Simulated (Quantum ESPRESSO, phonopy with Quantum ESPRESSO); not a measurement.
# CaF2 (Fm-3m): phonons against volume, part 6 of 8

Aim: how the vibrations of CaF2 shift with volume, and the expansion that follows.

Experimental results on record:
- heat capacity C_P per formula unit 68.7 J/mol/K near room temperature (given in “High-Throughput Prediction of Finite-Temperature Properties using the Quasi-Harmonic Approximation”, 2016, arXiv:1603.06924)

Quantum ESPRESSO 7.5; DFT PBE+D3(BJ), scalar-relativistic, plane waves, GBRV ultrasoft pseudopotentials.

So far. Step 6 (Born charges and dielectric tensor): The Born charges sum to zero within 0.0015 e; the rest is removed before use. Acoustic frequencies in this log differ from zero by the error of the sum rule, which ph.x does not impose. Step 7 (A displaced supercell): At this level the gap is 7.27 eV on the k-mesh of the self-consistent run, which can miss the band edges.

### Step 9. Phonons, V/V0 1

This step: DFT PBE+D3(BJ), scalar-relativistic, plane waves, GBRV ultrasoft pseudopotentials (phonopy with Quantum ESPRESSO 4.10.0 / 7.5).

Elapsed: 2.2 min, on 8 threads of Arm Neoverse V2, shared host; 15 min of CPU time.

Numbers from this step:

```yaml
point_group: m-3m
highest_frequency: 460.2 cm⁻¹
debye_temperature_from_the_second_moment: 486 K
lowest_frequency_on_the_path: 0 cm⁻¹
zero_point_energy: 0.1388 eV/cell
```

Phonopy, LO-TO term from ph.x's tensors. Phonon branches along the path, in cm⁻¹:

```csv
point,branch 1,branch 2,branch 3,branch 4,branch 5,branch 6,branch 7,branch 8,branch 9
Γ,0,0,0,244,244,317,317,317,460
halfway,105,105,202,221,221,244,326,326,436
X,126,171,171,184,184,315,328,328,388
halfway,130,178,181,182,199,306,325,327,383
U,142,176,196,206,231,281,316,327,371
jump to K,142,176,196,206,231,281,316,327,371
halfway,117,125,190,222,268,276,291,328,410
Γ,0,0,0,244,244,317,317,317,460
halfway,100,100,161,249,249,302,302,309,422
L,140,140,248,270,270,271,271,329,342
halfway,160,181,192,224,264,277,283,345,350
W,147,160,195,248,248,270,270,354,359
halfway,135,167,190,204,204,297,312,336,378
X,126,171,171,184,184,315,328,328,388
```

The phonon branches as a text plot (rows in cm⁻¹):

```
    451 |*****                     ********
    431 |     ****               **        **
    412 |         *             *            **
    393 |          ****       **                               **
    374 |              ****                    *            ***
    355 |                  ***                  *     ******
    336 |       *****************                *****      *****
    316 |*******     ******      ****************            ****
    297 |  **      **  *** ***  *****       ***      *      ***
    278 |    *    *       *   ***              **************
    259 |                  **********        **** ********
    240 |**** ****        ****     **********   ******  *****
    221 |    *****       * ********            *    * **    *
    201 |     *****    ****                  **      **   *****
    182 |          ********     *                     ****   ****
    163 |    *    *****    ***              *       *************
    144 |         ***    ******* **             ******   *****
    125 |       **   ****       *          * ***              ***
    105 |  ** **                 ****       *
     86 |    *                   **      ***
     67 |                          **
     48 | ***                        *  ***
     29 | *                          *  *
     10 |*                            **
         Γ           X  U|K            Γ         L        W     X
```

Harmonic. Thermo, by row:

```csv
T (K),F_vib (meV/atom),S (J/mol-atom/K),C_V (J/mol-atom/K)
0,46.25,0,0
50,46.16,0.796,2.51
100,44.79,4.903,10.25
150,40.88,10.22,15.84
200,34.26,15.25,19.03
250,25.17,19.71,20.87
300,13.92,23.63,21.99
350,0.76,27.07,22.71
400,-14.08,30.14,23.21
450,-30.42,32.9,23.55
500,-48.12,35.39,23.81
550,-67.06,37.67,24
600,-87.13,39.76,24.14
650,-108.2,41.7,24.26
700,-130.3,43.5,24.35
750,-153.3,45.19,24.43
800,-177.1,46.76,24.49
850,-201.8,48.25,24.54
900,-227.1,49.65,24.58
950,-253.2,50.98,24.62
1000,-280,52.25,24.65
```

The modes has structure finer than the step of the table below, so its rows give means over 20 cm⁻¹, whole bins alone (the curve runs from -10 to 483 cm⁻¹). Peaks (cm⁻¹: height): Ca 154.2: 0.0180, 228.5: 0.0206, 271.9: 0.0183; F 154.2: 0.0253, 324.6: 0.0461.

Phonopy on the run's constants, 17x17x17 mesh, Gaussian sigma 3.5 cm⁻¹. Modes against wavenumber; means over each step; values in 1/cm⁻¹/cell:

```csv
wavenumber (cm⁻¹),Ca,F
0,1.6e-5,1.4e-5
20,1.2e-4,1.2e-4
40,4.7e-4,4.3e-4
60,0.00104,9.1e-4
80,0.00209,0.00172
100,0.00379,0.00290
120,0.00684,0.00517
140,0.0144,0.0144
160,0.0167,0.0236
180,0.0125,0.0151
200,0.0102,0.0155
220,0.0183,0.0227
240,0.0169,0.0249
260,0.0157,0.0231
280,0.0124,0.0243
300,0.00399,0.0232
320,0.00138,0.0387
340,0.00144,0.0256
360,0.00195,0.0143
380,0.00262,0.0112
400,0.00277,0.00605
420,0.00237,0.00351
440,0.00165,0.00202
460,4.2e-4,4.7e-4
```

No LO-TO term. The modes at Γ (shares of kinetic energy by element, %):

```csv
mode,frequency (cm⁻¹),symmetry,Ca %,F %
1,0.0,T1u,51,49
2,0.0,T1u,51,49
3,0.0,T1u,51,49
4,244.1,T1u,49,51
5,244.1,T1u,49,51
6,244.1,T1u,49,51
7,317.4,T2g,0,100
8,317.4,T2g,0,100
9,317.4,T2g,0,100
```

Displacements in mode 5 (244.1 cm⁻¹), the largest set to 1:
```
Ca1 -0.39 -0.15  0.95
F2   0.41  0.15 -1.00
F3   0.41  0.15 -1.00
```

Displacements in mode 7 (317.4 cm⁻¹), the largest set to 1:
```
Ca1  0.00  0.00  0.00
F2  -0.05  0.35  1.00
F3   0.05 -0.35 -1.00
```

No mode is imaginary beyond numerical noise along the path.

The time given is that of the 2 pw.x runs on displaced cells behind this step.

### Step 10. Self-consistent run, V/V0 1.015

A tight ground state at this cell gives the energy of this member; its pressure is the stress at this cutoff, which can carry an offset from the finite basis.

This step: DFT PBE+D3(BJ), scalar-relativistic, plane waves, GBRV ultrasoft pseudopotentials (Quantum ESPRESSO 7.5).

System of this step: CaF2. Symmetry: Fm-3m, No. 225, cubic system. The conventional cell has a = 5.495 Å, b = 5.495 Å, c = 5.495 Å, α = 90.00°, β = 90.00°, γ = 90.00°. Ca has 8 F at 2.38 Å nearest. Nearest to F lie 4 Ca at 2.38 Å. Farther neighbours and most contacts between anions are not listed.

Input file scf.in:

```
&control
   calculation = 'scf'
   prefix = 'x'
   outdir = './tmp'
   pseudo_dir = './pseudo'
   tprnfor = .true.
   tstress = .true.
/
&system
   ibrav = 0
   nat = 3
   ntyp = 2
   ecutwfc = 45.0
   ecutrho = 270.0
   occupations = 'fixed'
   nbnd = 14
   vdw_corr = 'grimme-d3'
   dftd3_version = 4
   dftd3_threebody = .false.
/
&electrons
   conv_thr = 1.0d-12
   mixing_beta = 0.7
   electron_maxstep = 100
/
ATOMIC_SPECIES
 Ca     40.0780  Ca.upf
 F      18.9984  F.upf
CELL_PARAMETERS angstrom
     0.000000000    2.747353247    2.747353247
     2.747353247    0.000000000    2.747353247
     2.747353247    2.747353247    0.000000000
ATOMIC_POSITIONS crystal
 Ca     0.000000000   0.000000000   0.000000000
 F      0.250000000   0.250000000   0.250000000
 F      0.750000000   0.750000000   0.750000000
K_POINTS automatic
 8 8 8 0 0 0
```

On the command line:

```
OMP_NUM_THREADS=1 mpirun -n 8 pw.x -nk 8 -in scf.in > scf.out
```

The log of the run:

```text
[banner, memory and clock lines left out]
Program PWSCF v.7.5

     Message from routine setup:
     using ibrav=0 with symmetry is DISCOURAGED, use correct ibrav instead

     G-vector sticks info

     bravais-lattice index     =            0
     lattice parameter (alat)  =       7.3422  a.u.
     unit-cell volume          =     279.8789 (a.u.)^3
     number of atoms/cell      =            3
     number of atomic types    =            2
     number of electrons       =        24.00
[...]
atom    3 type  2   force =    -0.00000000   -0.00000000    0.00000000

     Total force =     0.000000     Total SCF correction =     0.000000

     Computing stress (Cartesian axis) and pressure

          total   stress  (Ry/bohr**3)                   (kbar)     P=      -11.80
[...]
0.00000000  -0.00008024   0.00000000            0.00      -11.80        0.00
  -0.00000000   0.00000000  -0.00008024           -0.00        0.00      -11.80

     XML data file, charge density, pseudopotentials, collected wavefunctions
[key lines of the parts left out:]
!    total energy              =    -172.74365385 Ry
convergence has been achieved in  14 iterations
```

It took 2.8 s on 8 MPI ranks; 21 s of CPU time.

At this level the gap is 7.18 eV on the k-mesh of the self-consistent run, which can miss the band edges.

### Step 11. Ph1.015 field d3hess

Input file d3hess.in:

```
&input
   prefix = 'x'
   outdir = './tmp'
   step = 0.001
/
```

On the command line:

```
d3hess.x -in d3hess.in > d3hess.out
```

The log of the run:

```text
[banner, memory and clock lines left out]
Program d3hess v.7.5

     ./tmp/x.save/

     IMPORTANT: XC functional enforced from input :
     Exchange-correlation= PBE
                           (   1   4   3   4   0   0   0)
     Any further DFT definition will be discarded
     Please, verify this is what you really want

     G-vector sticks info

     Check: negative core charge=   -0.000001

     Differentiation step:           0.001000000000
     DFT-D3 version:    4
     DFT-D3 threebody: F
     Using a general (and memory consuming) algorithm for any q

[...]
|H(unit cell)| =   1.1785351852830912E-007
     Displacement step:    3   3  -1

 |G(force)| =   6.6304567498370317E-003  supercell gradient
 |G(force)| =   5.6905767485133881E-008  supercell gradient for atoms in the unit cell
 |G(force)| =   5.6905767485133881E-008  unit cell gradient
     Displacement step:    3   3   1

 |G(force)| =   6.6304740153377856E-003  supercell gradient
 |G(force)| =   6.5001207348020821E-008  supercell gradient for atoms in the unit cell
 |G(force)| =   6.5001207348020821E-008  unit cell gradient
 |H(unit cell)| =   1.1785351852613011E-007

     Writing Hessian on file: ./tmp/x.hess

Note: The following floating-point exceptions are signalling: IEEE_UNDERFLOW_FLAG
```

It took 2.1 s on 1 thread.

### Step 12. Zone-centre response

In a polar crystal the Born charges and ε∞ give the long-range dipole term that a finite supercell misses. They are those of this k-mesh and were not tested on a denser one; where the gap is small they converge slowly, and the LO modes with them.

Input file ph.in:

```
phonons
&inputph
   prefix = 'x'
   outdir = './tmp'
   fildyn = 'x.dyn'
   tr2_ph = 1.0d-18
   epsil = .true.
/
0.000000000 0.000000000 0.000000000
```

scf.in is that of step 10.

On the command line:

```
OMP_NUM_THREADS=1 mpirun -n 8 ph.x -nk 8 -in ph.in > ph.out
```

The log of the run:

```text
[banner, memory and clock lines left out]
Program PHONON v.7.5

     ./tmp/x.save/

     IMPORTANT: XC functional enforced from input :
     Exchange-correlation= PBE
                           (   1   4   3   4   0   0   0)
     Any further DFT definition will be discarded
     Please, verify this is what you really want

     G-vector sticks info

     Check: negative core charge=   -0.000001
     Reading collected, re-writing distributed wavefunctions in ./tmp/

     Number and degeneracy of irreps per q-point
       N         xq(1)         xq(2)         xq(3)   N irreps
[...]
freq (    1) =       0.289096 [THz] =       9.643211 [cm-1]
     freq (    2) =       0.289096 [THz] =       9.643211 [cm-1]
     freq (    3) =       0.289096 [THz] =       9.643211 [cm-1]
[...]
freq (    8) =       9.294021 [THz] =     310.015158 [cm-1]
     freq (    9) =       9.294021 [THz] =     310.015158 [cm-1]
 **************************************************************************

     Mode symmetry, O_h (m-3m)  point group:

     freq (   1-   3) =          9.6  [cm-1]   --> T_1u G_15  G_4- I
     freq (   4-   6) =        234.0  [cm-1]   --> T_1u G_15  G_4- I
     freq (   7-   9) =        310.0  [cm-1]   --> T_2g G_25' G_5+ R
```

The job ended after 40 s (8 MPI ranks; 5.3 min of CPU time).

ε∞:

```
2.26 0.00 0.00
0.00 2.26 0.00
0.00 0.00 2.26
```

The Born charges sum to zero within 0.0015 e; the rest is removed before use. Acoustic frequencies in this log differ from zero by the error of the sum rule, which ph.x does not impose.

### Step 13. Forces on a displaced cell

One atom (for the harmonic constants) or a pair of atoms (for the cubic ones) is moved by a few hundredths of an ångström; the forces on all atoms give a column of force constants. The threshold is tight because the forces are small.

System of this step: CaF2. The structure is orthorhombic, space group Imm2 (No. 44). The conventional cell has a = 7.771 Å, b = 10.989 Å, c = 7.771 Å, α = 90.00°, β = 90.00°, γ = 90.00°. Nearest to Ca lie 8 F at 2.36 to 2.40 Å. Ca has 8 F at 2.38 Å nearest. Nearest to Ca lie 8 F at 2.38 Å. Nearest to F lie 4 Ca at 2.36 to 2.38 Å. Farther neighbours and most contacts between anions are not listed.

Input file disp-00001.in:

```
&control
   calculation = 'scf'
   prefix = 'x'
   outdir = './tmp'
   pseudo_dir = './pseudo'
   tprnfor = .true.
   disk_io = 'none'
/
&system
   ibrav = 0
   nat = 24
   ntyp = 2
   ecutwfc = 45.0
   ecutrho = 270.0
   occupations = 'fixed'
   nbnd = 98
   vdw_corr = 'grimme-d3'
   dftd3_version = 4
   dftd3_threebody = .false.
/
&electrons
   conv_thr = 1.0d-11
   mixing_beta = 0.7
   electron_maxstep = 100
/
ATOMIC_SPECIES
 Ca     40.0780  Ca.upf
 F      18.9984  F.upf
CELL_PARAMETERS angstrom
     0.000000000    5.494706495    5.494706495
     5.494706495    0.000000000    5.494706495
     5.494706495    5.494706495    0.000000000
ATOMIC_POSITIONS crystal
 Ca     0.002573775   0.000000000   0.000000000
 Ca     0.500000000   0.000000000   0.000000000
 Ca     0.000000000   0.500000000   0.000000000
 Ca     0.500000000   0.500000000   0.000000000
 Ca     0.000000000   0.000000000   0.500000000
 Ca     0.500000000   0.000000000   0.500000000
 Ca     0.000000000   0.500000000   0.500000000
 Ca     0.500000000   0.500000000   0.500000000
 F      0.125000000   0.125000000   0.125000000
 F      0.625000000   0.125000000   0.125000000
 F      0.125000000   0.625000000   0.125000000
 F      0.625000000   0.625000000   0.125000000
 F      0.125000000   0.125000000   0.625000000
 F      0.625000000   0.125000000   0.625000000
 F      0.125000000   0.625000000   0.625000000
 F      0.625000000   0.625000000   0.625000000
 F      0.375000000   0.375000000   0.375000000
 F      0.875000000   0.375000000   0.375000000
 F      0.375000000   0.875000000   0.375000000
 F      0.875000000   0.875000000   0.375000000
 F      0.375000000   0.375000000   0.875000000
 F      0.875000000   0.375000000   0.875000000
 F      0.375000000   0.875000000   0.875000000
 F      0.875000000   0.875000000   0.875000000
K_POINTS automatic
 3 3 3 0 0 0
```

On the command line:

```
OMP_NUM_THREADS=1 mpirun -n 4 pw.x -nk 4 -in disp-00001.in > disp-00001.out
```

The log of the run:

```text
[banner, memory and clock lines left out]
Program PWSCF v.7.5

     Message from routine setup:
     using ibrav=0 with symmetry is DISCOURAGED, use correct ibrav instead

     G-vector sticks info

     bravais-lattice index     =            0
     lattice parameter (alat)  =      14.6845  a.u.
     unit-cell volume          =    2239.0309 (a.u.)^3
     number of atoms/cell      =           24
     number of atomic types    =            2
     number of electrons       =       192.00
[...]
atom    1 type  1   force =     0.00000000   -0.00392756   -0.00392756
     atom    2 type  1   force =    -0.00000000    0.00152606    0.00152606
     atom    3 type  1   force =     0.00082677   -0.00054554    0.00069911
[...]
atom   23 type  2   force =    -0.00008810    0.00042422    0.00042422
     atom   24 type  2   force =     0.00001850    0.00034986    0.00034986

     Total force =     0.006628     Total SCF correction =     0.000000
     Message from routine punch:
     Nothing written, as per user request (disk_io='none')
[key lines of the parts left out:]
!    total energy              =   -1381.94912542 Ry
convergence has been achieved in  15 iterations
```

Wall time 95 s (4 MPI ranks); 6.3 min of CPU time.

### Step 14. Phonons, V/V0 1.015

This step: DFT PBE+D3(BJ), scalar-relativistic, plane waves, GBRV ultrasoft pseudopotentials (phonopy with Quantum ESPRESSO 4.10.0 / 7.5).

Wall time 2.2 min (8 threads).

No mode is imaginary beyond numerical noise along the path. The highest zone-centre mode (no LO–TO term) moved by -2.3 % for a volume change of +1.5 %.

The time given is that of the 2 pw.x runs on displaced cells behind this step.

### Step 15. Ground state at this cell, V/V0 0.985

A tight ground state at this cell gives the energy of this member; its pressure is the stress at this cutoff, which can carry an offset from the finite basis.

This step: DFT PBE+D3(BJ), scalar-relativistic, plane waves, GBRV ultrasoft pseudopotentials (Quantum ESPRESSO 7.5).

System of this step: CaF2. Symmetry: Fm-3m, No. 225, cubic system. The conventional cell has a = 5.440 Å, b = 5.440 Å, c = 5.440 Å, α = 90.00°, β = 90.00°, γ = 90.00°. Nearest to Ca lie 8 F at 2.36 Å. Nearest to F lie 4 Ca at 2.36 Å. Farther neighbours and most contacts between anions are not listed.

Changes to scf.in since step 12:

```diff
@@ -29,5 +29,5 @@
 CELL_PARAMETERS angstrom
-     0.000000000    2.747353247    2.747353247
-     2.747353247    0.000000000    2.747353247
-     2.747353247    2.747353247    0.000000000
+     0.000000000    2.720014586    2.720014586
+     2.720014586    0.000000000    2.720014586
+     2.720014586    2.720014586    0.000000000
 ATOMIC_POSITIONS crystal
```

On the command line:

```
OMP_NUM_THREADS=1 mpirun -n 8 pw.x -nk 8 -in scf.in > scf.out
```

The log of the run:

```text
[banner, memory and clock lines left out]
Program PWSCF v.7.5

     Message from routine setup:
     using ibrav=0 with symmetry is DISCOURAGED, use correct ibrav instead

     G-vector sticks info

     bravais-lattice index     =            0
     lattice parameter (alat)  =       7.2692  a.u.
     unit-cell volume          =     271.6066 (a.u.)^3
     number of atoms/cell      =            3
     number of atomic types    =            2
     number of electrons       =        24.00
[...]
atom    3 type  2   force =    -0.00000000   -0.00000000   -0.00000000

     Total force =     0.000000     Total SCF correction =     0.000000

     Computing stress (Cartesian axis) and pressure

          total   stress  (Ry/bohr**3)                   (kbar)     P=       12.84
[...]
-0.00000000   0.00008726  -0.00000000           -0.00       12.84       -0.00
  -0.00000000  -0.00000000   0.00008726           -0.00       -0.00       12.84

     XML data file, charge density, pseudopotentials, collected wavefunctions
[key lines of the parts left out:]
!    total energy              =    -172.74362655 Ry
convergence has been achieved in  13 iterations
```

The job ended after 2.7 s (8 MPI ranks).

The run ends at a pressure of 1.28 GPa.

### Step 16. Ph0.985 field d3hess

d3hess.in is that of step 11.

On the command line:

```
d3hess.x -in d3hess.in > d3hess.out
```

The log of the run:

```text
[banner, memory and clock lines left out]
Program d3hess v.7.5

     ./tmp/x.save/

     IMPORTANT: XC functional enforced from input :
     Exchange-correlation= PBE
                           (   1   4   3   4   0   0   0)
     Any further DFT definition will be discarded
     Please, verify this is what you really want

     G-vector sticks info

     Check: negative core charge=   -0.000001

     Differentiation step:           0.001000000000
     DFT-D3 version:    4
     DFT-D3 threebody: F
     Using a general (and memory consuming) algorithm for any q

[...]
|H(unit cell)| =   1.2095891531938492E-007
     Displacement step:    3   3  -1

 |G(force)| =   6.9044850099031817E-003  supercell gradient
 |G(force)| =   5.8570862262089654E-008  supercell gradient for atoms in the unit cell
 |G(force)| =   5.8570862262089654E-008  unit cell gradient
     Displacement step:    3   3   1

 |G(force)| =   6.9044351214339406E-003  supercell gradient
 |G(force)| =   6.6216396467818013E-008  supercell gradient for atoms in the unit cell
 |G(force)| =   6.6216396467818013E-008  unit cell gradient
 |H(unit cell)| =   1.2095891531715153E-007

     Writing Hessian on file: ./tmp/x.hess

Note: The following floating-point exceptions are signalling: IEEE_UNDERFLOW_FLAG
```

It took 2.2 s on 1 thread.

### Step 17. Zone-centre response

In a polar crystal the Born charges and ε∞ give the long-range dipole term that a finite supercell misses. They are those of this k-mesh and were not tested on a denser one; where the gap is small they converge slowly, and the LO modes with them.

ph.in is that of step 12.

scf.in is that of step 15.

On the command line:

```
OMP_NUM_THREADS=1 mpirun -n 8 ph.x -nk 8 -in ph.in > ph.out
```

The log of the run:

```text
[banner, memory and clock lines left out]
Program PHONON v.7.5

     ./tmp/x.save/

     IMPORTANT: XC functional enforced from input :
     Exchange-correlation= PBE
                           (   1   4   3   4   0   0   0)
     Any further DFT definition will be discarded
     Please, verify this is what you really want

     G-vector sticks info

     Check: negative core charge=   -0.000001
     Reading collected, re-writing distributed wavefunctions in ./tmp/

     Number and degeneracy of irreps per q-point
       N         xq(1)         xq(2)         xq(3)   N irreps
[...]
freq (    1) =       0.271914 [THz] =       9.070075 [cm-1]
     freq (    2) =       0.271914 [THz] =       9.070075 [cm-1]
     freq (    3) =       0.271914 [THz] =       9.070075 [cm-1]
[...]
freq (    8) =       9.736726 [THz] =     324.782224 [cm-1]
     freq (    9) =       9.736726 [THz] =     324.782224 [cm-1]
 **************************************************************************

     Mode symmetry, O_h (m-3m)  point group:

     freq (   1-   3) =          9.1  [cm-1]   --> T_1u G_15  G_4- I
     freq (   4-   6) =        253.9  [cm-1]   --> T_1u G_15  G_4- I
     freq (   7-   9) =        324.8  [cm-1]   --> T_2g G_25' G_5+ R
```

Run time: 38 s. Hardware: 8 MPI ranks; 5 min of CPU time.

ε∞:

```
2.28 0.00 0.00
0.00 2.28 0.00
0.00 0.00 2.28
```

The Born charges sum to zero within 0.0015 e; the rest is removed before use. Acoustic frequencies in this log differ from zero by the error of the sum rule, which ph.x does not impose.

(Part 6 of 8 ends here.)

[Logs are printed without paths, hosts, clocks, repeated set-up lines and the standing remarks that a program may print on its own settings, such as how far it seeks lower states.]

[Hosts, paths, dates, database ids (printed as entryN), source tags and the programs' standing remarks are cut or masked in the printed files.]

[A step with changed settings may run another functional than the one named; its input shows which.]

[Of the runs on displaced cells, only some may be shown.]
